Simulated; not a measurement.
# How well the gap of GaCuSe2 (I-42d) can be computed, part 2 of 3

Aim: a best estimate of the quasiparticle gap of GaCuSe2 (I-42d), with each correction and its cost laid out.

Density functionals, hybrids, G0W0, plane waves, PAW. Known limits of the many-body steps: not at the basis limit; mesh may overstate the screening; screening runs away on this mesh; d shell near the gap, gap tends to lie low; no spin-orbit coupling; coarse k mesh.

So far. Step 6 (HSE06): The gap stands +1.20 eV against PBE. Step 7 (PBE0): The gap stands +1.82 eV against PBE.

In doubt: one-shot GW on d or f shells is unsure (steps 10, 11, 12, 13), so the values of those runs are not to be relied on; masses and optical values from hybrid runs of this build are listed as unsure (step 13), which bears on the screening that GW takes from such a start.

**8. DDH-PBE0**

Here the share of exact exchange is set once to one over ε∞ of the semilocal ground state, the screening that GW applies at long range.

This step: DFT, dielectric-dependent PBE0 (fraction 1/eps_inf of PBE), plane waves, PAW; PAW set soft_1.

File input.yaml:

```yaml
crystal:
  lattice:
    - [-2.80955, 2.80955, 5.513]
    - [2.80955, -2.80955, 5.513]
    - [2.80955, 2.80955, -5.513]
  atoms:
    - { symbol: Ga, position: [0.5, 0.5, 0.0] }
    - { symbol: Ga, position: [0.25, 0.75, 0.5] }
    - { symbol: Cu, position: [0.0, 0.0, 0.0] }
    - { symbol: Cu, position: [0.75, 0.25, 0.5] }
    - { symbol: Se, position: [0.375, 0.37562, 0.50062] }
    - { symbol: Se, position: [0.62438, 0.125, 0.99938] }
    - { symbol: Se, position: [0.875, 0.87438, 0.49938] }
    - { symbol: Se, position: [0.12562, 0.625, 0.00062] }
  host: atoms
kpoints:
  mp_grid: { grid: [4, 4, 4] }
  band_path:
    path:
      - [0.0, 0.0, 0.0]
      - [0.0, 0.0, 0.5]
      - [0.25, 0.25, 0.25]
      - [0.0, 0.5, 0.0]
      - [0.5, 0.5, -0.5]
      - [0.31492883, 0.68507117, -0.31492883]
      - [-0.31492883, 0.31492883, 0.31492883]
      - [-0.12985765, 0.12985765, 0.5]
    npoints: 1
hamiltonian:
  xc:
    exchange: pbe
    correlation: pbe
    exx: { coeff: inverse_dielectric }
  pseudopotentials: { kind: paw, paw: { folder: soft_1 } }
scf:
  occupations: { method: fixed }
  n_extra_bands: 6
output:
  eigenvalues: true
```

The run is started by

```console
> dft run input.yaml --threads 24 --pin off --max-ram 110592MiB --backend cuda --events-out ev --progress --plain --runs-dir out --devices 1 --max-vram 157GiB
```

Numbers of over 12 decimals in the logs are rounded to 6 here.

The log of the run:

```text
[...]
the fraction of exact exchange is that of a crystal of Ga2Cu2Se4
GPUs: using 1 of 1 available (devices: 1).
[...]
a weight of exact exchange comes from the crystal, and the text's number only plans the run
Solving k-mesh 4×4×4 for the fraction of exact exchange
[...]
SCF 3 converged in 2 iterations: F = -42698.391398 eV  dr2 = 4.68e-8
[...]
Free energy (F): -42698.391398 eV
Frozen-core exchange: fock
[...]
Internal energy: -42698.391398 eV  (E = F + TS)
E sigma→0 (E₀):  -42698.391398 eV
Fermi energy:    8.164237 eV
[...]
--- Band table (eV; the first three rows and the last of 13) ---
[...]
```

Elapsed: 31 s, on 1 × NVIDIA GB200 with 24 threads of Arm Neoverse V2, shared host; peak memory 15 GiB.

This step gave:

| Item | Value |
| --- | --- |
| gap | 0.8278 eV |
| valence top at | Γ |
| conduction bottom at | Γ |
| least direct gap | 0.8278 eV |
| exact-exchange fraction | 0.08613 |

The gap stands +0.59 eV against PBE; the share of exchange is 0.086, one over an ε∞ of 11.6.

**9. Dielectric tensor**

ε∞ sets how strongly the crystal screens. Perturbation theory gives it with local fields and without a sum over empty bands.

This step: dielectric response by perturbation theory, PBE, plane waves, PAW; PAW set soft_1.

File input.yaml:

```yaml
crystal:
  lattice:
    - [-2.80955, 2.80955, 5.513]
    - [2.80955, -2.80955, 5.513]
    - [2.80955, 2.80955, -5.513]
  atoms:
    - { symbol: Ga, position: [0.5, 0.5, 0.0] }
    - { symbol: Ga, position: [0.25, 0.75, 0.5] }
    - { symbol: Cu, position: [0.0, 0.0, 0.0] }
    - { symbol: Cu, position: [0.75, 0.25, 0.5] }
    - { symbol: Se, position: [0.375, 0.37562, 0.50062] }
    - { symbol: Se, position: [0.62438, 0.125, 0.99938] }
    - { symbol: Se, position: [0.875, 0.87438, 0.49938] }
    - { symbol: Se, position: [0.12562, 0.625, 0.00062] }
kpoints:
  mp_grid: { grid: [6, 6, 6] }
hamiltonian:
  xc: pbe
  pseudopotentials: { kind: paw, paw: { folder: soft_1 } }
scf:
  occupations: { method: fixed }
dielectric: {}
```

The log of the run:

```text
GPUs: using 1 of 1 available (devices: 1).
[...]
Crystal: 8 atoms, lattice volume = 174.069 Å³
Basis set: ecut = 420 eV, 3451 PW (Γ), exchange–correlation on 96×96×96 points (8 copies of the dense FFT grid, shifted against one another)
Bands: 77, of which v1, the nominal top of the filled ones, is band 64 counted from 1 (63 counted from 0)
Symmetry: 8 space group operations
k-points: 112 of 216 (irreducible under 1 space group operation, time reversal used)
[...]
SCF iter   1: F=—  HF=-42697.627890 eV  |F-HF|=—  |Δ(HF+E_count)|=         —  Δρ=5.70e-2  dr2=4.13e0  ethr=3.10e-3  ⟨swp⟩=4.2  Hψ=24372  notcnv=0  defer=1170
[...]
SCF iter   2: F=—  HF=-42696.898504 eV  |F-HF|=—  |Δ(HF+E_count)|=   7.29e-1  Δρ=4.51e-2  dr2=1.88e0  ethr=3.10e-3  ⟨swp⟩=2.6  Hψ=15476  notcnv=0  defer=864
[...]
SCF iter  15: F=-42696.505774 eV  HF=-42696.505774 eV  |F-HF|=7.28e-12  |Δ(HF+E_count)|=  1.46e-11  Δρ=5.02e-8  dr2=4.40e-12  ethr=1.00e-12  ⟨swp⟩=9.3  Hψ=35591  notcnv=0
SCF 1 converged in 15 iterations: F = -42696.505774 eV  dr2 = 4.40e-12
[...]
the response reads at least the filled bands of the reference SCF and the lowest empty band at each k-point, and that SCF's band table does not vouch for those bands. The notice of the band table in this run's record says why
[...]
SCF 1 converged in 6 iterations: F = -42696.329603 eV  dr2 = 7.43e-8
[...]
WARN: field response: inside a basis, on 10×10×12 points, no mesh in reach settles it: take ε∞, Z* and everything formed from them with what they may err, as stated (eps_inf_uncertainty, zstar_uncertainty_e), and compare with field_mesh: kpoints on a denser kpoints.mp_grid
SCF converged after 15 iterations
Free energy (F): -42696.505774 eV
[...]
Internal energy: -42696.505774 eV  (E = F + TS)
E sigma→0 (E₀):  -42696.505774 eV
Fermi energy:    8.537934 eV
[...]
--- Band table (eV; the first three rows and the last of 112) ---
[...]
--- Dielectric response (ions clamped): 3 representative field directions + reference, inside a basis on a mesh of 1200 k-points (Σ response iterations 18) ---
  ε∞ (high-frequency dielectric tensor):
       11.245461     0.000000     0.000000
        0.000000    11.245461     0.000000
        0.000000     0.000000    11.033342
  Born effective charges Z* (e; rows j = field, columns β = displacement):
    site 0:
         2.56448   -0.27394    0.00000
         0.27394    2.56448    0.00000
        -0.00000    0.00000    2.81781
    site 1:
         2.56448    0.27394    0.00000
        -0.27394    2.56448    0.00000
[...]
site 2:
[...]
site 3:
[...]
site 4:
[...]
site 5:
[...]
site 6:
[...]
0.00000   -0.69404   -1.88283
    site 7:
        -2.02173   -0.00000    0.78458
        -0.00000   -1.50754   -0.00000
         0.69404   -0.00000   -1.88283
  Z* charge neutrality: 2.175e-2 e pre-enforcement
  solved inside a basis spanned on kpoints, on 10×10×12 k-points, which do not settle them: ε∞ is read to err by 7.3e0, Z* by 2.0e0 e (field_mesh: kpoints solves on kpoints); Z* is corrected for what the basis lacks
```

Elapsed: 27 s, on 1 × NVIDIA GB200 with 24 threads; peak memory 15 GiB; 6.4 min of CPU time.

Numbers from this step:

```yaml
stated_error_of_eps_infinity: 7.3
```

One over ε∞ averages 0.09, well under the quarter of exact exchange in PBE0, which by this rule of thumb may open the gap too far, though a start with so narrow a gap overstates ε∞.

High-frequency dielectric tensor:

```
11.25  0.00  0.00
 0.00 11.25  0.00
 0.00  0.00 11.03
```

**10. G0W0, 4×4×4 mesh, 156 empty bands, screening to 54 eV, PAW set soft_1 files**

G0W0 replaces the xc potential by the self-energy, built once from these orbitals. Only a window of levels is corrected, while the sums run over the empty bands that the input names. This step takes PAW set soft_1 files.

This step: G0W0 on PBE, plane waves, PAW; PAW set soft_1.

Changes to input.yaml since step 9:

```diff
@@ -15,3 +15,3 @@
 kpoints:
-  mp_grid: { grid: [6, 6, 6] }
+  mp_grid: { grid: [4, 4, 4] }
 hamiltonian:
@@ -21,2 +21,7 @@
   occupations: { method: fixed }
-dielectric: {}
+gw:
+  n_empty_bands: 156
+  ecut_chi: 54
+  qp_bands: [v2, c2]
+  qp_kpoints: band_edges
+  screening: { model: contour_deformation }
```

The log of the run:

```text
GPUs: using 1 of 1 available (devices: 1).
[...]
Crystal: 8 atoms, lattice volume = 174.069 Å³
Basis set: ecut = 420 eV, 3451 PW (Γ)
Bands: 77, of which v1, the nominal top of the filled ones, is band 64 counted from 1 (63 counted from 0)
Symmetry: 8 space group operations
[...]
k-points: 13 of 64 (time reversal used)
[...]
11    65     10.4594   -12.3225    -3.2995   -16.1021  0.7141    10.9990    10.9395  root ?
    11    66     10.4594   -12.3225    -3.2995   -16.1021  0.7141    10.9990    10.9395  root ?
    12    63      7.6311   -35.1890     6.1166   -28.6278  0.6388     7.1417     7.1865  root ?
    12    64      7.6311   -35.1890     6.1166   -28.6278  0.6388     7.1417     7.1865  root ?
    12    65     10.4165   -13.6609    -2.9229   -16.9469  0.7124    10.8041    10.7795  root
    12    66     10.4165   -13.6609    -2.9229   -16.9469  0.7124    10.8041    10.7795  root
[key lines of the parts left out:]
SCF converged after 11 iterations
```

It took 5.7 s on 1 × NVIDIA GB200 with 24 threads; peak memory 1.6 GiB.

This step gave:

| Quantity | Value |
| --- | --- |
| bands summed | 220 |
| RPA ε∞ on this mesh (eigenvalues) | 45.90, 45.90, 137.4 |
| plane waves in the screening matrix | 147 |
| G0W0 gap on the mesh | 1.066 eV |
| k of the valence top | 0, 0, 0 |
| k of the conduction bottom | 0, 0, 0 |
| starting gap on the mesh | 0.2316 eV |
| least direct G0W0 gap on the computed points | 1.066 eV |

The gap on the mesh goes from 0.23 eV to 1.07 eV, a correction of +0.83 eV. The program marks an edge row as in doubt. Between the two edge states, bare exchange in place of the xc potential would open the gap by 8.64 eV, and correlation takes back 7.80 eV.

**11. G0W0, 4×4×4 mesh, 443 empty bands, screening to 108 eV, PAW set soft_1 files**

Another rung: the empty bands reach about as high as the screening cutoff, so the two stay in balance.

Changes to input.yaml since step 10:

```diff
@@ -22,4 +22,4 @@
 gw:
-  n_empty_bands: 156
-  ecut_chi: 54
+  n_empty_bands: 443
+  ecut_chi: 108
   qp_bands: [v2, c2]
```

The log of the run:

```text
GPUs: using 1 of 1 available (devices: 1).
[...]
Crystal: 8 atoms, lattice volume = 174.069 Å³
Basis set: ecut = 420 eV, 3451 PW (Γ)
Bands: 77, of which v1, the nominal top of the filled ones, is band 64 counted from 1 (63 counted from 0)
Symmetry: 8 space group operations
[...]
k-points: 13 of 64 (time reversal used)
[...]
1    65     10.2364   -12.5252    -3.4684   -16.2324  0.7114    10.4837    10.4751  root
     1    66     10.7663   -11.7510    -3.5081   -15.4295  0.7127    10.9407    10.9367  root
[...]
12    63      7.6311   -35.1890     6.2444   -28.6278  0.6343     7.2968     7.3143  root
    12    64      7.6311   -35.1890     6.2444   -28.6278  0.6343     7.2968     7.3143  root
    12    65     10.4165   -13.6609    -3.1007   -16.9469  0.7095    10.6065    10.6018  root
    12    66     10.4165   -13.6609    -3.1007   -16.9469  0.7095    10.6065    10.6018  root
[key lines of the parts left out:]
SCF converged after 11 iterations
```

Elapsed: 15 s, on 1 × NVIDIA GB200 with 24 threads; peak memory 2.4 GiB.

This step gave:

| Item | Value |
| --- | --- |
| bands summed | 507 |
| RPA ε∞ on this mesh (eigenvalues) | 45.69, 45.69, 136.1 |
| plane waves in the screening matrix | 445 |
| G0W0 gap on the mesh | 0.7720 eV |
| k of the valence top | 0, 0, 0 |
| k of the conduction bottom | 0, 0, 0 |
| starting gap on the mesh | 0.2316 eV |
| least direct G0W0 gap on the computed points | 0.7720 eV |

Against the run with 4×4×4 mesh, 156 empty bands, screening to 54 eV, PAW set soft_1 files, the gap moves by −0.29 eV.

**12. G0W0, 4×4×4 mesh, 954 empty bands, screening to 180 eV, PAW set soft_1 files**

Changes to input.yaml since step 11:

```diff
@@ -22,4 +22,4 @@
 gw:
-  n_empty_bands: 443
-  ecut_chi: 108
+  n_empty_bands: 954
+  ecut_chi: 180.0
   qp_bands: [v2, c2]
```

The log of the run:

```text
GPUs: using 1 of 1 available (devices: 1).
[...]
Crystal: 8 atoms, lattice volume = 174.069 Å³
Basis set: ecut = 420 eV, 3451 PW (Γ)
Bands: 77, of which v1, the nominal top of the filled ones, is band 64 counted from 1 (63 counted from 0)
Symmetry: 8 space group operations
[...]
k-points: 13 of 64 (time reversal used)
[...]
SCF iter   1: F=—  HF=-42697.620019 eV  |F-HF|=—  |Δ(HF+E_count)|=         —  Δρ=5.71e-2  dr2=4.13e0  ethr=3.10e-3  ⟨swp⟩=4.5  Hψ=2816  notcnv=0  defer=131
[...]
SCF iter   6: F=—  HF=-42696.495415 eV  |F-HF|=—  |Δ(HF+E_count)|=   2.20e-3  Δρ=9.61e-4  dr2=1.97e-3  ethr=1.19e-5  ⟨swp⟩=2.0  Hψ=1403  notcnv=0  defer=143
[...]
SCF iter   9: F=—  HF=-42696.497036 eV  |F-HF|=—  |Δ(HF+E_count)|=   3.71e-5  Δρ=4.81e-5  dr2=2.97e-6  ethr=4.71e-8  ⟨swp⟩=2.0  Hψ=1244  notcnv=0  defer=92
[...]
SCF iter  11: F=-42696.497043 eV  HF=-42696.497043 eV  |F-HF|=3.17e-9  |Δ(HF+E_count)|=   2.46e-7  Δρ=2.39e-6  dr2=7.70e-9  ethr=7.81e-11  ⟨swp⟩=9.2  Hψ=4028  notcnv=0
SCF 1 converged in 11 iterations: F = -42696.497043 eV  dr2 = 7.70e-9
[...]
G₀W₀ screening: q 1/13
[... further progress lines ...]
[...]
SCF converged after 11 iterations
[...]
0    63      8.4122   -31.2546     4.4778   -26.4129  0.6661     8.0239     8.0484  root
     0    64      8.5406   -31.6903     4.5795   -26.7508  0.6652     8.1568     8.1806  root
     0    65      8.7722   -11.1930    -3.6282   -14.8921  0.7269     8.8436     8.8432  root
     0    66     10.4455    -9.6136    -3.3750   -12.9033  0.7258    10.3610    10.3602  root
     1    63      7.9141   -33.9367     5.7451   -27.8557  0.6415     7.5581     7.5782  root
     1    64      8.2571   -31.5614     4.7419   -26.4489  0.6615     7.8606     7.8866  root
     1    65     10.2364   -12.5252    -3.6290   -16.2324  0.7111    10.3152    10.3146  root
     1    66     10.7663   -11.7510    -3.6164   -15.4295  0.7125    10.8288    10.8284  root
     2    63      8.0399   -32.9894     5.3927   -27.2276  0.6507     7.6450     7.6709  root
     2    64      8.0399   -32.9894     5.3927   -27.2276  0.6507     7.6450     7.6709  root
     2    65      9.7272   -11.7101    -3.5861   -15.3824  0.7196     9.8141     9.8134  root
     2    66      9.7272   -11.7101    -3.5861   -15.3824  0.7196     9.8141     9.8134  root
     3    63      7.9288   -32.3158     5.1375   -26.8281  0.6514     7.5562     7.5786  root
     3    64      8.3001   -31.9960     4.8733   -26.7632  0.6590     7.9168     7.9407  root
     3    65     10.1435   -13.1870    -3.4081   -16.6471  0.7117    10.1957    10.1954  root
     3    66     11.0993   -12.1066    -3.7819   -15.9838  0.7060    11.1955    11.1945  root
     6    63      8.0764   -32.7330     5.1837   -27.1890  0.6537     7.6920     7.7162  root
     6    64      8.1240   -32.5814     5.1597   -27.0618  0.6535     7.7400     7.7640  root
     6    65      9.8894   -11.2671    -3.7294   -15.0761  0.7194     9.9696     9.9690  root
     6    66     10.6675   -12.1327    -3.6044   -15.8099  0.7112    10.7408    10.7403  root
     9    63      7.4935   -35.7193     6.4010   -29.0052  0.6262     7.1638     7.1804  root
     9    64      8.1047   -32.2907     5.0664   -26.8636  0.6547     7.7199     7.7441  root
     9    65     10.4716   -12.9311    -3.5627   -16.5889  0.7086    10.5677    10.5668  root
     9    66     10.6859   -11.7999    -3.6113   -15.4696  0.7120    10.7446    10.7443  root
    11    63      7.6544   -34.6201     5.9908   -28.3067  0.6344     7.3139     7.3319  root
    11    64      7.6544   -34.6201     5.9908   -28.3067  0.6344     7.3139     7.3319  root
    11    65     10.4594   -12.3225    -3.6885   -16.1021  0.7111    10.5513    10.5504  root
    11    66     10.4594   -12.3225    -3.6885   -16.1021  0.7111    10.5513    10.5504  root
    12    63      7.6311   -35.1890     6.2231   -28.6278  0.6329     7.2724     7.2930  root
    12    64      7.6311   -35.1890     6.2231   -28.6278  0.6329     7.2724     7.2930  root
    12    65     10.4165   -13.6609    -3.2065   -16.9469  0.7091    10.4966    10.4960  root
    12    66     10.4165   -13.6609    -3.2065   -16.9469  0.7091    10.4966    10.4960  root
```

Wall time 59 s (1 × NVIDIA GB200 with 24 threads); peak memory 4.7 GiB.

Numbers from this step:

```
bands summed                                 : 1018
RPA ε∞ on this mesh (eigenvalues)            : 45.69, 45.69, 136.1
plane waves in the screening matrix          : 977
q-points in the mesh                         : 64
G0W0 gap on the mesh                         : 0.6625 eV
k of the valence top                         : 0, 0, 0
k of the conduction bottom                   : 0, 0, 0
starting gap on the mesh                     : 0.2316 eV
Z at the valence top                         : 0.6652
Z at the conduction bottom                   : 0.7269
least direct G0W0 gap on the computed points : 0.6625 eV
```

Against the run with 4×4×4 mesh, 443 empty bands, screening to 108 eV, PAW set soft_1 files, the gap moves by −0.11 eV.

Limits: finite bands, cutoff and mesh; mesh may overstate the screening; d shell near the gap, gap tends to lie low; no spin-orbit coupling; coarse k mesh. v1 is the top filled band, c1 the lowest empty one. Levels before and after the correction, in eV, zero at the valence-band top of each column:

```tsv
	conduction bottom	valence top
Kohn-Sham	0.23	0.00
G0W0	0.66	0.00
```

```tsv
	level	occupation	energy (eV)
Kohn-Sham	Γ v2	2	-0.128
Kohn-Sham	Γ v1	2	0.000
Kohn-Sham	Γ c1	0	0.232
Kohn-Sham	Γ c2	0	1.905
G0W0	Γ v2	2	-0.132
G0W0	Γ v1	2	0.000
G0W0	Γ c1	0	0.663
G0W0	Γ c2	0	2.180
```

The parts of the quasiparticle energy at the two band edges (eV; QP = start + Σx + Σc − Vxc):

```tsv
run	edge	start	Σx	Σc	Vxc	Z	QP
220 bands	valence top	8.54	-31.69	4.60	-26.75	0.67	8.21
220 bands	conduction bottom	8.77	-11.19	-3.20	-14.89	0.73	9.27
507 bands	valence top	8.54	-31.69	4.64	-26.75	0.67	8.24
507 bands	conduction bottom	8.77	-11.19	-3.46	-14.89	0.73	9.01
1018 bands	valence top	8.54	-31.69	4.58	-26.75	0.67	8.18
1018 bands	conduction bottom	8.77	-11.19	-3.63	-14.89	0.73	8.84
```

**13. G0W0@HSE06, 4×4×4 mesh, 443 empty bands, screening to 108 eV, PAW set soft_1 files**

One-shot GW remembers its start. Another functional's orbitals and levels show by how much. Bands and cutoff differ from the step before, so it is read against an earlier run that matches them.

This step: G0W0 on HSE06, plane waves, PAW; PAW set soft_1.

Changes to input.yaml since step 12:

```diff
@@ -17,3 +17,3 @@
 hamiltonian:
-  xc: pbe
+  xc: hse06
   pseudopotentials: { kind: paw, paw: { folder: soft_1 } }
@@ -22,4 +22,4 @@
 gw:
-  n_empty_bands: 954
-  ecut_chi: 180.0
+  n_empty_bands: 443
+  ecut_chi: 108
   qp_bands: [v2, c2]
```

The log of the run:

```text
GPUs: using 1 of 1 available (devices: 1).
[...]
Crystal: 8 atoms, lattice volume = 174.069 Å³
Basis set: ecut = 420 eV, 3451 PW (Γ)
Bands: 77, of which v1, the nominal top of the filled ones, is band 64 counted from 1 (63 counted from 0)
Symmetry: 8 space group operations
[...]
k-points: 13 of 64 (time reversal used)
[...]
1    64      7.4577   -28.4887     3.5591   -25.1146  0.7601     7.6422     7.6427  root
     1    65     10.5934   -11.4038    -3.5471   -15.1953  0.7959    10.8388    10.8379  root
     1    66     11.0741   -10.3508    -3.4641   -13.9834  0.7991    11.2430    11.2426  root
[...]
12    63      6.6506   -31.0519     4.5753   -26.7737  0.7396     6.9459     6.9476  root
    12    64      6.6506   -31.0519     4.5753   -26.7737  0.7396     6.9459     6.9476  root
    12    65     10.6760   -11.7905    -3.2294   -15.2562  0.7969    10.9132    10.9124  root
    12    66     10.6760   -11.7905    -3.2294   -15.2562  0.7969    10.9132    10.9124  root
```

The job ended after 39 s (1 × NVIDIA GB200 with 24 threads; peak memory 3.2 GiB; 2.1 min of CPU time).

This step gave:

* bands summed: 507
* RPA ε∞ on this mesh (eigenvalues): 6.953, 6.953, 7.112
* plane waves in the screening matrix: 445
* G0W0 gap on the mesh: 1.434 eV
* k of the valence top: 0, 0, 0
* k of the conduction bottom: 0, 0, 0
* starting gap on the mesh: 1.430 eV
* least direct G0W0 gap on the computed points: 1.434 eV

Against the run with 4×4×4 mesh, 443 empty bands, screening to 108 eV, PAW set soft_1 files on PBE, the gap moves by +0.66 eV, while the start moved by +1.20 eV.

(Part 2 of 3 ends here.)

[Paths, hosts, dates, memory and timing lines, banners, echoed tables and standing remarks are left out of the program output.]

[Logs are printed without paths, hosts, clocks, repeated set-up lines and the standing remarks that a program may print on its own settings, such as how far it seeks lower states.]

[Runs of the session that timed out or met a known fault of the program may be left out.]

[Cells called generated may have been cut or substituted from an entry of the Crystallography Open Database or the Materials Project.]

[Hosts, paths, dates, database ids (printed as entryN), source tags and the programs' standing remarks are cut or masked in the printed files.]
